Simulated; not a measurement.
# Angle-resolved view of bilayer T-SnS2, part 4 of 5

How far below the vacuum do the levels of bilayer T-SnS2 lie, and where along the normal do they sit?

DFT, PBEsol, plane-wave PAW, default files, scalar-relativistic (the session's first sound run).

So far, ionisation potential, upper face (eV): step 2 (relaxing the atoms) 6.65; step 3 (bands by layer) 6.66.

### 4. With spin–orbit coupling

This step: DFT, PBEsol, plane-wave PAW, default files, with spin-orbit coupling.

Spin–orbit coupling splits and shifts levels of heavy atoms, so the bands are solved again with spinors.

input.yaml reads:

```yaml
crystal:
  lattice:
    - [3.6233817178, 0.0, 0.0]
    - [-1.8116908589, 3.1379406152, 0.0]
    - [0.0, 0.0, 24.0915385915]
  atoms:
    - { symbol: S, position: [0.3333333333, 0.6666666667, 0.6779640379] }
    - { symbol: Sn, position: [0.6666666667, 0.3333333333, 0.6167259122] }
    - { symbol: S, position: [0.0, 0.0, 0.555402443] }
    - { symbol: S, position: [0.6666666667, 0.3333333333, 0.4445942182] }
    - { symbol: Sn, position: [0.3333333333, 0.6666666667, 0.3833274033] }
    - { symbol: S, position: [0.0, 0.0, 0.3220004344] }
kpoints:
  mp_grid: { grid: [12, 12, 1] }
  band_path:
    path:
      - [0.3333333333333, 0.3333333333333, 0.0]
      - [0.0, 0.0, 0.0]
      - [0.5, 0.0, 0.0]
      - [0.3333333333333, 0.3333333333333, 0.0]
    npoints: 20
scf:
  occupations: { method: fermi_dirac, width: 0.02 }
  n_extra_bands: 16
hamiltonian:
  xc: pbesol
  pseudopotentials: { kind: paw_fr }
output:
  forces: true
  write_potential: true
  volumetric_format: []
  fatbands: true
magnetization:
  noncollinear: true
  spin_orbit: true
```

On the command line:

```bash
dft run input.yaml --threads 2 --pin off --max-ram 4096MiB --backend cpu --events-out ev --progress --plain --runs-dir out
```

Numbers of over 12 decimals in the logs are rounded to 6 here.

What it wrote:

```text
[...]
non-collinear run that drives no moment, with spin-orbit: no starting moment large enough to seed its density (crystal.atoms[].spin), no starting occupations that ask for one, no magnetisation constraint and no magnetic field, so the semilocal B_xc is pinned to zero
Crystal: 6 atoms, lattice volume = 273.920 Å³
Basis set: ecut = 420 eV, 5301 PW (Γ), exchange–correlation on 50×50×324 points (8 copies of the dense FFT grid, shifted against one another)
Bands: 68, of which v1, the nominal top of the filled ones, is band 52 counted from 1 (51 counted from 0)
Symmetry: 6 space group operations + 6 with time reversal
[...]
k-points: 19 of 144 (time reversal used)
Projection manifold: j_resolved (fully-relativistic pseudo-atomic orbitals)
[...]
SCF iter   1: F=—  HF=-15446.703129 eV  |F-HF|=—  |Δ(HF+E_count)|=         —  Δρ=2.79e-2  dr2=2.92e0  dr2_m=0.00e0 (ungated)  ethr=3.10e-3  |M|=0.00e0 ∫|m|=0.00e0 μB  |m|>n=0.0e0 m-floor=0.0e0 τ_xc=0.0e0  β_m=0.30  ⟨swp⟩=9.4  Hψ=7396  notcnv=0  defer=19
[...]
spin=Noncollinear: Resta preconditioning applied to the charge; magnetization (m_x, m_y, m_z) channels mix plain (no charge-response kernel on spin).
SCF iter   2: F=—  HF=-15446.005230 eV  |F-HF|=—  |Δ(HF+E_count)|=   6.98e-1  Δρ=1.74e-2  dr2=8.05e-1  dr2_m=0.00e0 (ungated)  ethr=3.10e-3  |M|=0.00e0 ∫|m|=0.00e0 μB  |m|>n=0.0e0 m-floor=0.0e0 τ_xc=0.0e0  β_m=0.46  ⟨swp⟩=2.9  Hψ=2137  notcnv=0  defer=220
[...]
SCF iter  10: F=-15445.799711 eV  HF=-15445.799711 eV  |F-HF|=2.92e-8  |Δ(HF+E_count)|=   1.90e-8  Δρ=2.77e-6  dr2=6.14e-8  dr2_m=0.00e0 (ungated)  ethr=1.92e-10  |M|=0.00e0 ∫|m|=0.00e0 μB  |m|>n=0.0e0 m-floor=0.0e0 τ_xc=0.0e0  ⟨swp⟩=19.5  Hψ=12636  notcnv=0
SCF 1 converged in 10 iterations: F = -15445.799711 eV  dr2 = 6.14e-8
[...]
SCF converged after 10 iterations
Magnetization: |M| = 0.0000 μB,  M = (+0.0000, +0.0000, +0.0000) μB
Absolute magnetization: 0.0000 μB (∫|m|)
  site 0: m = (+0.0000, +0.0000, +0.0000) μB, |m| = 0.0000 μB  (R = 1.06 Å)
  site 1: m = (+0.0000, +0.0000, +0.0000) μB, |m| = 0.0000 μB  (R = 1.06 Å)
  site 2: m = (+0.0000, +0.0000, +0.0000) μB, |m| = 0.0000 μB  (R = 1.06 Å)
  site 3: m = (+0.0000, +0.0000, +0.0000) μB, |m| = 0.0000 μB  (R = 1.06 Å)
  site 4: m = (+0.0000, +0.0000, +0.0000) μB, |m| = 0.0000 μB  (R = 1.06 Å)
  site 5: m = (+0.0000, +0.0000, +0.0000) μB, |m| = 0.0000 μB  (R = 1.06 Å)
Free energy (F): -15445.799711 eV
[...]
Internal energy: -15445.799711 eV  (E = F + TS)
E sigma→0 (E₀):  -15445.799711 eV
Fermi energy:    0.504591 eV
[...]
--- Forces (eV/Å), atoms counted from 1 ---
  atom   1  S     -0.00000000     0.00000000     0.06447804
  atom   2  Sn    -0.00000000     0.00000000     0.07580935
  atom   3  S      0.00000000    -0.00000000     0.01111809
  atom   4  S      0.00000000    -0.00000000    -0.01558560
  atom   5  Sn    -0.00000000    -0.00000000    -0.07030531
  atom   6  S     -0.00000000     0.00000000    -0.06555864
  max |Σ_I F_I| component: 4.41e-5 eV/Å
--- Band table (eV; the first three rows and the last of 19) ---
  k-point 0: bands = [... 48 lower, -0.3293, -0.3293, -0.2828, -0.2828, 2.0660, 2.0660, 2.8328, 2.8328, ... 12 higher]
  k-point 1: bands = [... 48 lower, -0.3667, -0.3649, -0.2274, -0.2271, 2.4567, 2.4580, 2.9272, 2.9313, ... 12 higher]
  k-point 2: bands = [... 48 lower, -0.3626, -0.3561, -0.1936, -0.1930, 2.7040, 2.7069, 2.8352, 2.8369, ... 12 higher]
  k-point 18: bands = [... 48 lower, -1.0542, -1.0459, -0.6362, -0.6270, 2.3762, 2.3788, 2.4727, 2.4750, ... 12 higher]
```

Elapsed: 4.4 min, on 2 threads of Intel Xeon Platinum 8175M at 2.50GHz (Skylake/Cascade Lake), shared host; peak memory 1.6 GiB.

This step gave:

| Property | Result |
| --- | --- |
| free energy | -15445.7997 eV |
| Fermi energy | 0.5046 eV |
| gap on the path | 1.354 eV |
| least direct gap on the path | 1.597 eV |
| valence top on path | 0.0097 eV |
| ionisation potential, upper face | 6.650 eV |
| upper vacuum level less the lowest empty level (Kohn–Sham affinity) | 5.287 eV |
| ionisation potential, lower face | 6.650 eV |

The electronic bands at the labelled points (eV, zero at the valence-band maximum; v1 is the highest filled band, c1 the lowest empty one):

```
  point     v4     v3     v2     v1    c1    c2    c3    c4
      K  -0.86  -0.85  -0.44  -0.43  2.57  2.57  2.67  2.67
halfway  -0.57  -0.56  -0.02  -0.01  2.75  2.75  2.99  2.99
      Γ  -0.14  -0.14  -0.09  -0.09  2.26  2.26  3.03  3.03
halfway  -0.21  -0.20  -0.05  -0.05  2.38  2.39  2.66  2.66
      M  -0.51  -0.51  -0.23  -0.23  1.36  1.36  1.67  1.67
halfway  -0.65  -0.64  -0.38  -0.38  2.23  2.23  2.36  2.36
      K  -0.86  -0.85  -0.44  -0.43  2.57  2.57  2.67  2.67
```

Of the projections kept (layer 1, layer 2, layer 3, remaining atoms, not projected), the largest for each band there; the rest of the weight can lie on other orbitals:

```
point                    v4                    v3                    v2                    v1                    c1                    c2                    c3                    c4
    K          layer 1 0.63          layer 1 0.62  remaining atoms 0.55  remaining atoms 0.56  remaining atoms 0.93  remaining atoms 0.93          layer 2 0.33          layer 2 0.33
    Γ  remaining atoms 0.64  remaining atoms 0.64  remaining atoms 0.64  remaining atoms 0.64  remaining atoms 0.48  remaining atoms 0.48  remaining atoms 0.46  remaining atoms 0.46
    M  remaining atoms 0.45  remaining atoms 0.45  remaining atoms 0.55  remaining atoms 0.55  remaining atoms 0.29  remaining atoms 0.29  remaining atoms 0.60  remaining atoms 0.60
    K          layer 1 0.63          layer 1 0.62  remaining atoms 0.55  remaining atoms 0.56  remaining atoms 0.93  remaining atoms 0.93          layer 2 0.33          layer 2 0.33
```

The two runs compared:

```
                                                                quantity  this run  base run  difference
                                   ionisation potential, upper face (eV)    6.6503    6.6559    -0.00560
upper vacuum level less the lowest empty level (Kohn–Sham affinity) (eV)     5.287    5.2929    -0.00590
                                                  gap on the k-mesh (eV)    1.3634    1.3629      4.3e-4
```

The path shows an indirect gap of 1.35 eV (valence top between K and Γ, conduction bottom at M). The least direct gap is 1.60 eV.

### 5. Before relaxation

This step: DFT, PBEsol, plane-wave PAW, default files, scalar-relativistic.

The unrelaxed cell shows how much of the result comes from relaxation.

input.yaml reads:

```yaml
crystal:
  lattice:
    - [3.67584688, 0.0, 0.0]
    - [-1.83792344, 3.183376779, 0.0]
    - [0.0, 0.0, 24.0915385915]
  atoms:
    - { symbol: S, position: [0.333333333, 0.666666667, 0.68868738] }
    - { symbol: Sn, position: [0.666666667, 0.333333333, 0.628049572] }
    - { symbol: S, position: [0.0, 0.0, 0.567397315] }
    - { symbol: S, position: [0.666666667, 0.333333333, 0.432602685] }
    - { symbol: Sn, position: [0.333333333, 0.666666667, 0.371964877] }
    - { symbol: S, position: [0.0, 0.0, 0.31131262] }
kpoints:
  mp_grid: { grid: [12, 12, 1] }
scf:
  occupations: { method: fermi_dirac, width: 0.02 }
  n_extra_bands: 8
hamiltonian:
  xc: pbesol
  pseudopotentials: { kind: paw }
output:
  forces: true
  write_potential: true
  volumetric_format: []
  efg: { contact_densities: true }
  dos:
    projected: true
    de: 0.05
    e_range: [-30, 12]
    method: { smearing: { sigma: 0.12, scheme: gaussian } }
  eigenstates:
    kpoints:
      - [0.33333333, 0.33333333, 0.0]
      - [0.31666667, 0.31666667, 0.0]
      - [0.3, 0.3, 0.0]
      - [0.28333333, 0.28333333, 0.0]
      - [0.26666667, 0.26666667, 0.0]
      - [0.25, 0.25, 0.0]
      # [... 40 more points ...]
      - [0.36666667, 0.26666667, 0.0]
      - [0.35, 0.3, 0.0]
    e_range: [-8.0, 6.0]
    unfold:
      supercell_matrix: [[1, 0, 0], [0, 1, 0], [0, 0, 1]]
      layers:
        axis: 3
        edges: [0.145279, 0.402277, 0.454518, 0.545482, 0.597723, 0.854721]
```

What it wrote:

```text
[...]
Crystal: 6 atoms, lattice volume = 281.910 Å³
Basis set: ecut = 420 eV, 5517 PW (Γ), exchange–correlation on 50×50×324 points (8 copies of the dense FFT grid, shifted against one another)
Bands: 34, of which v1, the nominal top of the filled ones, is band 26 counted from 1 (25 counted from 0)
Symmetry: 6 space group operations
[...]
k-points: 19 of 144 (time reversal used)
[...]
SCF iter   1: F=—  HF=-15441.646510 eV  |F-HF|=—  |Δ(HF+E_count)|=         —  Δρ=3.48e-3  dr2=5.34e-2  ethr=1.77e-3  ⟨swp⟩=11.4  Hψ=4050  notcnv=0
[...]
SCF iter   8: F=-15441.629357 eV  HF=-15441.629357 eV  |F-HF|=1.19e-7  |Δ(HF+E_count)|=   4.33e-7  Δρ=4.11e-6  dr2=3.70e-8  ethr=1.92e-10  ⟨swp⟩=18.4  Hψ=5745  notcnv=0
SCF 1 converged in 8 iterations: F = -15441.629357 eV  dr2 = 3.70e-8
[...]
SCF converged after 8 iterations
Free energy (F): -15441.629357 eV
[...]
Internal energy: -15441.629357 eV  (E = F + TS)
E sigma→0 (E₀):  -15441.629357 eV
Fermi energy:    0.239810 eV
[...]
--- Forces (eV/Å), atoms counted from 1 ---
  atom   1  S      0.00000000     0.00000000     0.02266671
  atom   2  Sn     0.00000000     0.00000000     0.00631885
  atom   3  S      0.00000000    -0.00000000    -0.04436890
  atom   4  S      0.00000000    -0.00000000     0.05248755
  atom   5  Sn    -0.00000000    -0.00000000    -0.00947235
  atom   6  S     -0.00000000     0.00000000    -0.02764653
  max |Σ_I F_I| component: 1.47e-5 eV/Å
[...]
atom   1  S  V_zz =    -5.628047   η = 0.0000   by run symmetry: allowed
            electrostatic potential = -1626.374437 V   contact ρ = 19704.531077 e/Å³
  atom   2  Sn V_zz =    +0.892041   η = 0.0000   by run symmetry: allowed
            electrostatic potential = -8161.831751 V   contact ρ = 1234523.516072 e/Å³
  atom   3  S  V_zz =    -5.457024   η = 0.0000   by run symmetry: allowed
            electrostatic potential = -1626.355531 V   contact ρ = 19704.710915 e/Å³
  atom   4  S  V_zz =    -5.336893   η = 0.0000   by run symmetry: allowed
            electrostatic potential = -1626.361470 V   contact ρ = 19704.735724 e/Å³
  atom   5  Sn V_zz =    +0.871101   η = 0.0000   by run symmetry: allowed
            electrostatic potential = -8161.837554 V   contact ρ = 1234523.568163 e/Å³
  atom   6  S  V_zz =    -5.539234   η = 0.0000   by run symmetry: allowed
            electrostatic potential = -1626.377379 V   contact ρ = 19704.537308 e/Å³
--- Band table (eV; the first three rows and the last of 19) ---
  k-point 0: bands = [... 22 lower, -0.6619, -0.6619, -0.6251, -0.6251, 1.6690, 2.1693, 3.1345, 3.1764, ... 4 higher]
  k-point 1: bands = [... 22 lower, -0.9201, -0.8237, -0.5867, -0.5425, 2.0414, 2.3770, 3.5472, 3.5849, ... 4 higher]
  k-point 2: bands = [... 22 lower, -1.3737, -0.8036, -0.5659, -0.5047, 2.3723, 2.4289, 3.9992, 4.1537, ... 4 higher]
  k-point 18: bands = [... 22 lower, -1.3025, -1.1448, -1.1268, -0.9518, 2.1902, 2.2141, 5.3839, 5.6154, ... 4 higher]
```

Run time: 36 s. Hardware: 2 threads; peak memory 0.72 GiB; 70 s of CPU time.

Numbers from this step:

```
free energy                                                         : -15441.6294 eV
Fermi energy                                                        : 0.2398 eV
gap on the k-mesh                                                   : 1.470 eV
share of occupied states in no projected shell                      : 0.0056 of the occupied states in the window
ionisation potential, upper face                                    : 6.8 eV
upper vacuum level less the lowest empty level (Kohn–Sham affinity) : 5.330 eV
ionisation potential, lower face                                    : 6.8 eV
```

A(k,E), total over k along the path and E. Zero: valence-band maximum.

Ten even steps from '_' (0.0 eV⁻¹) to '@' (8.1 eV⁻¹), each cell a mean:
```
______________::==----::::::::....::----::::....::::________
__________________--::______..--::..____....::::..__________
____________________..--::--::______________________________
________________....____..__________________________________
----------------::----::..::--------..________________::----
______________________..::..________::--..________::--..____
________________________________________::--------..________
____________________________________________________________
____________________________________________________________
____..::::::::::::==++######++============------::......____
**++==::::::==**##**++@@@@@@%%==::::------======++****++****
__..::::----==--::--##--::--++####::__________________....__
________::--..__::++..______..--..++**==::::......__________
____..--..__..--++______________--__..--++++**++++==--..____
..--::..::--====__________________--..__________..--::::--..
##++==--::--::______________________--::____________..--==##
--------::____________________________..--::..____..::------
____________________..........____________..::----::..______
______________::----::::::::::----::________________________
__________..--..__________________..--::____________________
______..--::__________________________..--..________________
::----::__________________________________::------------::::
```
Columns: k along the path (Å⁻¹) from 0 to 2.70; rows upwards: E (eV) from -6.96 to 5.21.

Peaks of A(k,E) at the labelled points: for each region the eleven nearest the zero at most, each over 6 % of that point's highest, and the highest may be left out; weight and spread sum the levels within three half widths or 0.3 eV, so near peaks share levels. Peaks of the spectral function, the first 40 of 71 rows:

```
point  weight on  E (eV)  A (1/eV)  weight near the peak  rms spread of levels (eV)
    K      total   -3.62     12.24                     4                      0.056
    K      total   -3.18     8.392                     2                          0
    K      total   -0.78     5.825                     3                      0.079
    K      total   -0.64     9.249                     4                      0.124
    K      total   -0.46     5.543                     3                      0.087
    K      total     2.7     7.801                     2                      0.012
    K        top   -3.62     3.726                 1.314                      0.062
    K        top   -3.18     2.325                 0.545                          0
    K        top   -0.78     1.653                 0.946                       0.08
    K        top   -0.62     3.005                 1.183                      0.115
    K        top    2.72      2.46                  0.62                      0.002
    K     middle   -3.64     0.959                 0.309                      0.054
    K     middle   -3.18     0.423                 0.097                          0
    K     middle   -0.78     0.994                 0.488                      0.078
    K     middle   -0.64     1.446                 0.618                      0.122
    K     middle   -0.46     0.752                 0.441                      0.087
    K     middle     2.7     0.841                 0.215                      0.012
    Γ      total   -5.06     4.169                     1                          0
    Γ      total    -4.7      4.18                     1                          0
    Γ      total   -1.14     4.409                     1                          0
    Γ      total   -0.54     17.27                     5                      0.048
    Γ      total   -0.14     16.05                     5                      0.113
    Γ      total    2.16     4.096                     1                          0
    Γ      total    2.66      4.12                     1                          0
    Γ      total    3.66     7.522                     2                      0.021
    Γ        top   -5.06     1.347                 0.322                          0
    Γ        top    -4.7     1.444                 0.347                          0
    Γ        top   -1.14     1.299                 0.295                          0
    Γ        top   -0.54      5.02                 1.469                       0.05
    Γ        top   -0.14       4.6                 1.464                      0.115
    Γ        top    2.16     1.364                 0.334                          0
    Γ        top    2.66     1.359                  0.33                          0
    Γ        top    3.66      2.37                 0.631                      0.021
    Γ     middle   -5.06     0.792                 0.194                          0
    Γ     middle    -4.7     0.524                 0.122                          0
    Γ     middle   -1.14     0.946                 0.232                          0
    Γ     middle   -0.44     0.995                 0.435                       0.14
    Γ     middle   -0.14     0.787                  0.36                      0.141
    Γ     middle    2.16     0.349                 0.086                          0
    Γ     middle    2.66     0.289                  0.07                          0
```

The DOS has structure finer than the step of the table below, so its rows give means over 1 eV, whole bins alone (the curve runs from -22.6 to 4.97 eV). Peaks (eV: height): total -20.6: 75.8, -11.0: 10.0, -0.3: 12.9; S 3p -2.2: 4.67, -0.3: 12.5, 2.7: 2.76; S 3s -11.0: 8.67; Sn 5p -11.6: 1.10, -3.9: 1.28, -2.2: 1.27, 4.1: 0.435; Sn 5s -6.7: 1.89, -6.1: 0.867, -5.6: 0.708, 2.7: 1.63.

Table of DOS by E, zero at the valence-band maximum; means over each step; values in states/eV/cell:

```
E (eV)   total     S 3p    S 3s    Sn 5p    Sn 5s    Sn 4d
   -22       0        0       0        0        0        0
   -21    18.1   0.0545  0.0422  0.00645   9.1e-4     18.0
   -20    1.88  0.00287  7.2e-4   4.7e-4   5.3e-5     1.88
   -19       0        0       0        0        0        0
   -18       0        0       0        0        0        0
   -17       0        0       0        0        0        0
   -16       0        0       0        0        0        0
   -15       0        0       0        0        0        0
   -14  0.0416  0.00181  0.0246  0.00112   0.0140        0
   -13    1.34   0.0650   0.775    0.174    0.321  0.00118
   -12    2.38   0.0652    1.60    0.529    0.174  0.00505
   -11    4.24   0.0334    3.55    0.531   0.0763   0.0414
   -10       0        0  1.1e-5        0        0        0
    -9       0        0       0        0        0        0
    -8       0        0       0        0        0        0
    -7    1.53    0.570   0.122  0.00359    0.824  0.00202
    -6    1.42    0.509   0.249   0.0110    0.644  0.00131
    -5    1.06    0.423   0.299  0.00812    0.321   9.1e-4
    -4    2.69     1.68   0.132    0.834  0.00211  0.00366
    -3    3.14     2.15   0.135    0.779   0.0295  0.00544
    -2    4.43     3.36   0.146    0.837   0.0282  0.00594
    -1    4.75     4.37  0.0458    0.240   0.0181   0.0169
     0    4.97     4.81  0.0205   0.0462  0.00622   0.0223
     1  0.0478   0.0257  5.4e-4   3.7e-4   0.0172        0
     2    1.75    0.962  0.0198   0.0485    0.612  0.00102
     3    2.20     1.25  0.0308   0.0638    0.778   8.0e-4
     4   0.287   0.0247  0.0546    0.174   3.8e-4        0
```

(Part 4 of 5 ends here.)

[Logs are printed without paths, hosts, clocks, repeated set-up lines and the standing remarks that a program may print on its own settings, such as how far it seeks lower states.]

[Hosts, paths, dates, database ids (printed as entryN), source tags and the programs' standing remarks are cut or masked in the printed files.]

[Maps of the electrostatic potential energy from the program leave out the sawtooth potential of an applied field or a dipole correction, so their vacuum need not be flat; work functions include it.]
